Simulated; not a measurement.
# Angle-resolved view of the (110) face of WSi2 (12-atom slab), part 2 of 3

How far below the vacuum do the levels of the (110) face of WSi2 (12-atom slab) lie, and where along the normal do they sit? Spin–orbit coupling is left out of the bands unless a step names it.

DFT, PBE, plane-wave PAW, default files, scalar-relativistic.

So far, work function, upper face (eV): step 2 (relaxing the atoms) 4.32.

## Step 3: Bands by layer (continued)

A(k,E), total over k along the path and E. Zero: Fermi level.

Ten even steps from '_' (0.0 eV⁻¹) to '@' (9.4 eV⁻¹), each cell a mean:
```
++==----::....::==++++========++**++====++--......==++++====
------....______..__..::++======----==--..________........==
====::....________::--==::::::__..----..__..________..::==--
::..==..____________::________::::::::--::____________::..__
::====--::::--....::....------::::..__..::....--....::....--
::____----%%@@%%++::::::______::====::::--==##@@%%**--::::__
==--..::**==::====--..__....::::::::==----++++..--====..__..
==++##**--____..----==--::::::::::::--++++==______::--==--::
--==::..__..::::::====::__..--======--::..__....::::--++::__
--::==--....::..::--==**##**++--==++##**--::..::..::----++##
####%%######**##****++********@@##++==**@@##********##++****
======##%%++==****++--....--++--++**--::::##**++****++==::..
____..======------::==++++==----::--++++**==----::--::==++++
::::--::::::::------====--==::..____..::::----::--------====
..----::--==++====--::::--::--..____..____::==++--====--::--
++==....::--::--::::--::..----__..--::::--::--::--::::--::..
--::::::::::==::..--==++**--..--::__::::--..::==::..::--++**
......__..--++==--..______::..__......::..::--==++--::______
______::====--::::__________::......::____..----::::________
..____..::::..::..--__________--++--______--::..::..--..____
__....::::____....__::..____..____..____::::______..__::..__
____....________........--::________..::--__________::__..::
```
Columns: k along the path (Å⁻¹) from 0 to 3.79 (not evenly spaced); rows upwards: E (eV) from -7.7 to 3.07.

A(k,E), top over k along the path and E. Zero: Fermi level.

Values in eV⁻¹, 12 rows by 16 columns, each cell a mean:
```
1.37 0.88 0.27 0.18 0.60 0.81 1.21 1.31 1.51 1.41 1.05 0.42 0.17 0.48 0.78 1.11
1.20 0.58 0.12 0.04 0.09 0.72 0.79 0.52 0.45 0.78 0.50 0.15 0.04 0.05 0.54 0.89
0.58 1.04 0.58 1.47 0.64 0.68 0.87 0.91 0.99 0.68 0.80 0.55 1.45 0.74 0.76 0.79
0.90 1.06 2.43 1.79 2.14 1.04 0.55 0.39 0.74 1.01 1.48 2.27 1.74 2.18 1.26 0.57
1.53 1.60 0.63 0.46 0.85 1.45 0.46 0.84 1.14 1.13 1.04 0.80 0.46 0.76 1.35 0.69
1.70 1.58 1.35 1.28 1.30 1.21 2.16 2.05 1.93 1.80 1.95 1.49 1.21 1.25 1.23 1.96
0.73 1.23 1.67 1.12 1.39 1.24 0.78 0.84 0.70 1.02 0.99 1.49 1.12 1.38 1.26 0.86
0.80 0.80 0.93 1.27 0.98 1.14 1.63 1.17 0.38 0.25 0.65 0.70 1.29 1.00 1.09 1.55
0.92 0.74 0.53 1.06 0.72 0.77 0.78 0.92 0.53 0.71 0.83 0.79 1.04 0.85 0.74 0.81
0.48 0.24 0.76 1.16 0.74 0.43 0.32 0.38 0.64 0.52 0.56 0.66 1.23 0.86 0.48 0.31
0.31 0.31 0.85 0.35 0.64 0.27 0.03 0.16 0.89 0.57 0.09 0.78 0.32 0.57 0.40 0.03
0.09 0.53 0.18 0.02 0.31 0.53 0.50 0.39 0.06 0.20 0.67 0.32 0.02 0.24 0.47 0.54
```
Columns: k along the path (Å⁻¹) from 0 to 3.79 (not evenly spaced); rows upwards: E (eV) from -7.7 to 3.07.

A(k,E), middle over k along the path and E. Zero: Fermi level.

Values in eV⁻¹, 12 rows by 16 columns, each cell a mean:
```
1.16 1.36 1.06 0.24 1.73 1.72 1.48 1.58 1.74 1.48 1.92 1.27 0.23 1.41 1.77 1.44
1.42 1.25 0.34 0.04 0.20 0.79 0.90 0.64 0.72 1.33 0.58 0.41 0.04 0.07 0.73 0.95
1.02 1.07 0.59 0.83 0.47 0.30 0.46 0.46 0.55 0.39 0.61 0.54 0.82 0.55 0.34 0.40
1.49 0.36 0.57 0.44 0.59 0.49 0.88 0.68 1.02 1.09 0.86 0.59 0.44 0.60 0.46 0.82
1.11 0.86 0.31 0.31 0.44 1.17 0.34 0.70 0.91 0.99 0.76 0.37 0.31 0.38 1.05 0.53
2.04 3.01 2.09 2.09 2.33 2.41 2.38 2.18 2.42 2.07 2.79 2.41 1.99 2.15 2.56 2.35
1.11 1.37 2.77 2.00 1.91 1.52 1.42 1.86 2.03 2.55 1.87 2.26 2.01 2.01 1.50 1.44
0.75 1.29 1.24 0.85 1.72 1.26 1.27 1.18 0.36 0.30 0.95 1.40 0.88 1.57 1.36 1.22
1.58 0.76 0.58 1.25 0.44 1.05 1.41 1.11 0.45 0.56 0.63 0.63 1.29 0.65 0.87 1.43
1.07 0.77 0.57 1.51 1.12 0.95 0.72 0.82 0.66 0.63 1.11 0.89 1.58 1.16 1.04 0.72
0.31 0.30 1.64 1.66 0.91 0.39 0.04 0.23 1.34 0.86 0.06 1.00 1.55 1.08 0.51 0.06
0.08 0.46 0.74 0.05 0.81 0.50 0.90 0.71 0.10 0.35 0.60 1.00 0.05 0.74 0.44 0.87
```
Columns: k along the path (Å⁻¹) from 0 to 3.79 (not evenly spaced); rows upwards: E (eV) from -7.7 to 3.07.

Peaks of A(k,E) at the labelled points: for each region the eleven nearest the zero at most, each over 6 % of that point's highest, and the highest may be left out; weight and spread sum the levels within three half widths or 0.3 eV, so near peaks share levels. Peaks of the spectral function, the first 40 of 162 rows:

```tsv
point	weight on	E (eV)	A (1/eV)	weight near the peak	rms spread of levels (eV)
(½,0)	total	-1.42	6.871	1	0
(½,0)	total	-0.94	7.231	2	0.087
(½,0)	total	-0.76	7.937	3	0.125
(½,0)	total	-0.64	7.635	3	0.125
(½,0)	total	-0.3	6.985	1	0
(½,0)	total	0.04	9.38	2	0.033
(½,0)	total	0.08	9.371	2	0.033
(½,0)	total	0.38	6.852	2	0.145
(½,0)	total	1	6.397	1	0
(½,0)	total	1.6	7.074	3	0.095
(½,0)	total	1.8	11.68	3	0.095
(½,0)	top	-1.82	3.594	0.859	0.066
(½,0)	top	-1.42	2.335	0.341	0
(½,0)	top	-0.94	2.853	0.791	0.087
(½,0)	top	-0.76	3.105	1.203	0.125
(½,0)	top	-0.64	3.074	1.203	0.125
(½,0)	top	-0.3	1.662	0.231	0
(½,0)	top	0.08	2.445	0.484	0.032
(½,0)	top	0.38	1.376	0.487	0.142
(½,0)	top	1	2.014	0.316	0
(½,0)	top	1.62	1.949	0.929	0.092
(½,0)	top	1.8	3.823	0.929	0.092
(½,0)	middle	-1.82	5.872	1.286	0.061
(½,0)	middle	-1.42	2.208	0.318	0
(½,0)	middle	-0.94	1.526	0.418	0.087
(½,0)	middle	-0.76	1.732	0.596	0.122
(½,0)	middle	-0.64	1.494	0.596	0.122
(½,0)	middle	-0.3	3.669	0.54	0
(½,0)	middle	0.04	5.102	1.038	0.032
(½,0)	middle	0.38	4.115	1.03	0.143
(½,0)	middle	1	2.376	0.369	0
(½,0)	middle	1.6	3.198	1.145	0.098
(½,0)	middle	1.8	4.042	1.145	0.098
Γ	total	-2.82	9.048	3	0.11
Γ	total	-2.62	7.465	3	0.11
Γ	total	-2.3	8.851	3	0.072
Γ	total	-2.22	9.791	3	0.072
Γ	total	-2.14	8.84	3	0.072
Γ	total	-1.82	9.121	2	0.036
Γ	total	-1.76	8.967	2	0.036
```

The DOS has structure finer than the step of the table below, so its rows give means over 0.5 eV, whole bins alone (the curve runs from -15.0 to 2.77 eV). Peaks (eV: height): total -9.03: 4.34, -2.02: 14.4, -0.93: 7.33, -0.42: 8.40; W 5d -2.02: 7.17, -0.93: 4.46, -0.42: 5.48; Si 3p -5.22: 3.03, -2.02: 6.14, -0.93: 2.22, -0.53: 2.26; Si 3s -11.22: 1.18, -9.93: 1.48, -9.03: 2.27, -8.32: 1.89; W 6s -11.82: 0.385, -11.22: 0.350, -5.72: 0.315, 0.68: 0.348.

* holds the states left over by the projection beside any projected weight of its own. DOS against E, zero at the Fermi level; means over each step; values in states/eV/cell:

```tsv
E (eV)	total	W 5d	Si 3p	Si 3s	W 6s	W 6p*
-14.0	0	0	0	0	0	0
-13.5	0.0332	1.5e-4	0.00232	0.0179	0.0126	1.1e-4
-13.0	0.568	0.00287	0.0593	0.304	0.198	0.00260
-12.5	0.717	0.00620	0.127	0.376	0.202	0.00556
-12.0	1.06	0.0205	0.235	0.549	0.241	0.0123
-11.5	1.41	0.0396	0.353	0.735	0.268	0.0199
-11.0	1.58	0.0616	0.454	0.822	0.212	0.0268
-10.5	2.06	0.143	0.592	1.06	0.227	0.0352
-10.0	2.66	0.236	0.807	1.34	0.236	0.0459
-9.5	3.01	0.414	0.845	1.52	0.172	0.0515
-9.0	4.04	0.790	0.981	2.07	0.136	0.0654
-8.5	3.43	0.610	1.07	1.58	0.117	0.0586
-8.0	3.01	0.653	0.943	1.30	0.0712	0.0437
-7.5	2.38	0.590	0.784	0.929	0.0488	0.0315
-7.0	2.74	0.688	0.939	1.00	0.0757	0.0319
-6.5	2.61	0.642	1.11	0.680	0.147	0.0304
-6.0	2.99	0.726	1.57	0.437	0.215	0.0397
-5.5	4.06	0.973	2.42	0.362	0.241	0.0656
-5.0	4.46	1.22	2.51	0.444	0.207	0.0755
-4.5	4.87	1.37	2.66	0.530	0.210	0.0987
-4.0	4.84	1.59	2.41	0.534	0.193	0.114
-3.5	5.56	2.16	2.41	0.587	0.266	0.144
-3.0	7.38	3.71	2.73	0.515	0.227	0.199
-2.5	9.42	5.14	3.45	0.420	0.149	0.261
-2.0	13.4	6.79	5.55	0.507	0.127	0.432
-1.5	7.67	4.25	2.80	0.303	0.0583	0.260
-1.0	5.71	3.47	1.75	0.217	0.0745	0.201
-0.5	7.06	4.54	1.93	0.197	0.112	0.274
0.0	6.20	3.77	1.67	0.330	0.135	0.292
0.5	5.88	3.12	1.49	0.607	0.280	0.378
1.0	2.89	1.37	0.777	0.495	0.0950	0.152
1.5	3.59	1.43	1.24	0.666	0.0767	0.173
2.0	4.03	1.79	1.35	0.542	0.117	0.235
2.5	5.66	2.44	1.97	0.709	0.147	0.401
```

This run's widths, added to any smearing of the DOS itself: Gaussian 0.2 eV, Lorentzian 0.1 eV plus 0.03 an eV of depth. The intensity by binding energy, zero at the Fermi level; values in % of the maximum within 13 eV:

```tsv
binding energy (eV)	21.2 eV	40.8 eV	100 eV	1486.7 eV	5414.7 eV
-1	1.20	1.24	1.17	1.22	1.23
0	33.2	34.2	28.0	32.3	32.9
1	58.1	60.4	50.9	56.8	57.4
2	99.6	99.5	99.3	99.6	99.6
3	55.7	55.4	56.5	57.4	58.1
4	26.5	28.2	38.6	29.5	29.4
5	19.9	21.8	34.0	22.9	22.6
6	12.4	13.8	23.1	15.6	15.6
7	11.2	13.0	22.1	16.4	16.1
8	10.8	13.1	24.7	17.8	17.4
9	11.5	14.3	29.3	21.4	21.1
10	4.84	7.17	19.4	12.3	12.4
11	1.70	3.55	11.8	7.18	7.55
12	-	1.92	7.14	4.55	5.15
13	-	0.866	3.27	2.32	2.81
14	-	0.258	0.686	0.479	0.529
15	-	0.163	0.369	0.260	0.276
```

Maxima picked by a test of local sharpness, so broad peaks and shoulders can be missing; peaks within 0.45 eV of a curve's cut are left out. Valence peaks, by row:

```tsv
photon energy (eV)	binding energy (eV)	height (% of the maximum within 13 eV)	main shell	its share (%)
21.2	9	11.51	W 5d	88.12
21.2	8.25	11.09	W 5d	88.79
21.2	6.9	11.25	W 5d	91.59
21.2	2	100	W 5d	97.03
21.2	0.95	60.05	W 5d	97.96
21.2	0.45	73.81	W 5d	98.24
40.8	9	14.38	W 5d	65.98
40.8	8.3	13.79	W 5d	67.55
40.8	6.9	13.13	W 5d	75.63
40.8	1.95	100	W 5d	92.55
40.8	0.95	62.44	W 5d	95.11
40.8	0.45	76.66	W 5d	95.78
100	9.05	29.45	Si 3s	56.07
100	8.35	27.72	Si 3s	50.76
100	6.9	22.3	Si 3s	39.15
100	5.1	34.31	Si 3p	57.15
100	4.55	37.96	Si 3p	54.74
100	1.95	100	W 5d	54.48
100	0.95	52.43	W 5d	65.39
100	0.45	61.36	W 5d	69
1487	9.05	21.58	Si 3s	49.75
1487	8.35	19.42	W 5d	47.6
1487	6.95	16.45	W 5d	59.28
1487	6.25	16.06	W 5d	67.19
1487	2	100	W 5d	92.06
1487	0.95	58.7	W 5d	93.97
1487	0.45	71.49	W 5d	95.06
5415	9.05	21.27	Si 3s	47.33
5415	8.35	18.97	W 5d	49.96
5415	6.95	16.15	W 5d	61.85
5415	6.25	16.06	W 5d	68.92
5415	2	100	W 5d	94.39
5415	0.95	59.3	W 5d	95.11
5415	0.45	72.52	W 5d	95.8
```

The planar mean, electrostatic potential oscillates, so the rows of the table below give means over windows of 1 Å about each position, cut where the curve ends. Its maxima inside the range that stand out by 2 % of the span (Å: eV): 9.1: -1.61, 11.4: -1.57, 13.7: -1.61. Its minima: 8.0: -20.7, 10.3: -21.4, 12.5: -21.4, 14.8: -20.7.

From the Fermi level. Table of planar mean, electrostatic potential by z; means over each step:

z (Å), planar mean, electrostatic potential (eV) and a bar from the least value:
```
        0        4.3 ##############################
        1        4.3 ##############################
        2        4.3 ##############################
        3        4.3 ##############################
        4        4.3 ##############################
        5        4.3 ##############################
        6        3.8 #############################
        7       -2.4 #####################
        8      -17.6 
        9       -4.7 ##################
       10      -16.2 ##
       11       -8.2 #############
       12      -11.6 ########
       13      -13.2 ######
       14       -6.7 ###############
       15      -16.7 #
       16        0.0 ########################
       17        4.0 ##############################
       18        4.3 ##############################
       19        4.3 ##############################
       20        4.3 ##############################
       21        4.3 ##############################
       22        4.3 ##############################
```

Shapes are the site's partial DOS without matrix elements, which overweights lines from ligand s bands. Table of intensity by emission energy less the core level's binding energy, zero at the Fermi level; read off at these points; values in % of the unpolarised maximum:

```tsv
emission energy less the core level's binding energy (eV)	Si K-beta	Si K-beta, E along x	Si K-beta, E along y	Si K-beta, E along z	Si L2,3	W L-beta5
-15	0.760	0.807	0.784	0.689	0.908	6.78
-14	1.19	1.24	1.22	1.12	1.97	8.30
-13	2.80	2.80	2.80	2.81	14.5	10.4
-12	6.55	6.65	6.74	6.27	28.6	13.4
-11	11.6	11.9	12.3	10.5	43.3	17.4
-10	17.5	18.5	18.3	15.7	66.7	22.6
-9	22.2	27.9	23.0	15.6	98.5	28.6
-8	23.2	30.7	24.9	14.1	68.1	35.1
-7	24.8	32.7	27.5	14.2	51.1	42.8
-6	39.2	46.7	44.6	26.4	24.7	52.5
-5	56.5	56.9	58.8	53.7	24.5	65.1
-4	57.5	49.9	54.7	68.0	29.2	80.1
-3	65.9	59.4	67.0	71.3	28.2	94.2
-2	99.6	92.6	95.5	111	26.8	100.0
-1	47.5	42.8	43.6	56.0	13.4	92.1
0	24.3	23.8	25.1	20.5	6.04	73.8
1	4.21	4.04	4.18	4.18	0.316	53.1
```

Sums over each group's atoms; left-over states aren't shared out by site. Site centres, by row:

```tsv
group	element	shell	occupied states	centre of occupied part (eV)	centre up to the window's top (eV)
layer 1	Si	3s	2.495	-7.576	-5.995
layer 1	Si	3p	5.309	-3.853	-2.79
layer 1	W	6s	0.5703	-6.668	-5.034
layer 1	W	5d	5.348	-2.581	-1.675
layer 2	W	6s	0.5554	-7.736	-6.759
layer 2	W	5d	5.371	-3.286	-2.209
layer 2	Si	3s	2.364	-7.928	-6.705
layer 2	Si	3p	5.282	-4.734	-3.972
layer 3	Si	3s	2.364	-7.928	-6.705
layer 3	Si	3p	5.282	-4.734	-3.972
layer 3	W	6s	0.5554	-7.736	-6.759
layer 3	W	5d	5.371	-3.286	-2.209
other layers	Si	3s	2.495	-7.576	-5.995
other layers	Si	3p	5.309	-3.853	-2.79
other layers	W	6s	0.5703	-6.668	-5.034
other layers	W	5d	5.348	-2.581	-1.675
```

The broadened DOS, unweighted empty DOS by E, zero at the Fermi level; read off at these points:

```tsv
E (eV)	broadened DOS, unweighted empty DOS (states/eV/cell)
-0.93	7.4e-5
-0.82	5.1e-4
-0.62	0.0130
-0.53	0.0493
-0.33	0.409
-0.23	0.901
-0.03	2.69
0.07	3.75
0.28	5.26
0.38	5.57
0.47	5.63
0.57	5.48
0.68	5.12
0.88	3.89
0.97	3.27
1.18	2.69
1.27	2.80
1.48	3.44
1.57	3.75
1.77	4.04
1.88	4.07
2.08	4.22
2.17	4.44
```

Recipe: projected DOS times atomic cross section and asymmetry factor (unpolarised light, 90° from the beam), occupied states only, Fermi edge at 300 K, a Lorentzian width of 0.1 eV growing by 0.03 eV per eV of binding energy, and a resolution of 0.2 eV. Each atom is damped by exp[−depth/(λ cos θ)], θ = 30° from the normal, λ from the universal curve. Curves are cut 10 eV under the photon energy, above any shell that the free atom's threshold puts out of reach, or at the lower edge of the window: 11.2 eV at 21.2 eV, 15.1 eV at 40.8 eV, 15.1 eV at 100 eV, 15.1 eV at 1486.7 eV and 15.1 eV at 5414.7 eV. A star in tables and legends marks shells that hold the states left over by the projection (1.8 % of the filled ones), a stand-in for orbitals that the files don't project on. Matrix elements of the solid and inelastic losses aren't modelled, nor non-dipole terms, which matter above 3 keV.

How the area divides among the shells (%):

```tsv
shell	21.2 eV	40.8 eV	100 eV	1486.7 eV	5414.7 eV
Si 3s	1.3	5.6	20.0	14.7	13.8
Si 3p	2.7	7.1	37.6	4.4	1.1
W 6s	0.0	0.1	0.5	1.5	3.9
W 5d	95.6	87.1	41.8	78.9	80.4
```

Cross sections used, in Mb an electron:

```tsv
shell	21.2 eV	40.8 eV	100 eV	1486.7 eV	5414.7 eV
Si 3s	0.13	0.19	0.076	5.3e-4	2.1e-5
Si 3p	0.15	0.14	0.070	8.8e-5	1.1e-6
W 6s	0.033	0.013	0.0091	2.4e-4	2.6e-5
W 5d	5.5	1.7	0.074	0.0015	6.4e-5
```

Regions along c: top from 13.1 to 18.9 Å, middle from 9.7 to 13.1 Å.

States with weight above 0.08 nearest the zero at (½,0) of the zone, within the window kept, -7.9 to 3.1 eV (levels that the program groups as degenerate share a row):

```tsv
E (eV)	weight, total	weight, top	weight, middle
-1.42	1.00	0.34	0.32
-0.94	1.00	0.40	0.20
-0.76	1.00	0.39	0.21
-0.63	1.00	0.41	0.18
-0.30	1.00	0.23	0.54
0.02	1.00	0.19	0.62
0.09	1.00	0.29	0.42
0.38	1.00	0.20	0.61
1.01	1.00	0.32	0.37
1.61	1.00	0.27	0.47
```

States with weight above 0.08 nearest the zero at Γ of the zone, within the window kept, -7.9 to 3.1 eV (levels that the program groups as degenerate share a row):

```tsv
E (eV)	weight, total	weight, top	weight, middle
-1.83	1.00	0.29	0.42
-1.76	1.00	0.23	0.54
-1.04	1.00	0.38	0.24
0.18	1.00	0.49	0.03
0.26	1.00	0.48	0.04
0.28	1.00	0.36	0.28
0.45	1.00	0.47	0.06
0.63	1.00	0.48	0.04
0.66	1.00	0.35	0.29
0.72	1.00	0.29	0.41
```

States with weight above 0.08 nearest the zero at (0,½) of the zone, within the window kept, -7.9 to 3.1 eV (levels that the program groups as degenerate share a row):

```tsv
E (eV)	weight, total	weight, top	weight, middle
-3.15	2.00	0.60	0.81
-2.30	2.00	0.18	1.64
-2.03	2.00	0.63	0.74
-1.64	2.00	0.89	0.22
-1.47	2.00	0.76	0.49
-0.34	2.00	0.54	0.92
0.78	2.00	0.80	0.41
2.11	2.00	0.64	0.71
2.55	2.00	0.53	0.94
3.06	2.00	0.71	0.58
```

States with weight above 0.08 nearest the zero at (½,½) of the zone, within the window kept, -7.9 to 3.1 eV (levels that the program groups as degenerate share a row):

```tsv
E (eV)	weight, total	weight, top	weight, middle
-3.15	2.00	0.60	0.81
-2.30	2.00	0.18	1.64
-2.03	2.00	0.63	0.74
-1.64	2.00	0.89	0.22
-1.47	2.00	0.76	0.49
-0.34	2.00	0.54	0.92
0.78	2.00	0.80	0.41
2.11	2.00	0.64	0.71
2.55	2.00	0.53	0.94
3.06	2.00	0.71	0.58
```

The largest force component on a free atom is 0.012 eV/Å, so the atoms are at rest for these settings too. At the Fermi level the DOS is 6.07 states/eV a cell, and on the broadened curves W 5d holds 62 % of the total there.

Run time: 47 s on 4 threads of Intel Xeon at 2.50GHz (Skylake/Cascade Lake), shared host (SCF, states at listed k-points and DOS, PBE, Si2W, 12 atoms, k-mesh 10×10×1, cutoff 420 eV).

(Continued in part 3 of 3.)

[Logs are printed without paths, hosts, clocks, repeated set-up lines and the standing remarks that a program may print on its own settings, such as how far it seeks lower states.]

[Hosts, paths, dates, database ids (printed as entryN), source tags and the programs' standing remarks are cut or masked in the printed files.]

[Maps of the electrostatic potential energy from the program leave out the sawtooth potential of an applied field or a dipole correction, so their vacuum need not be flat; work functions include it.]
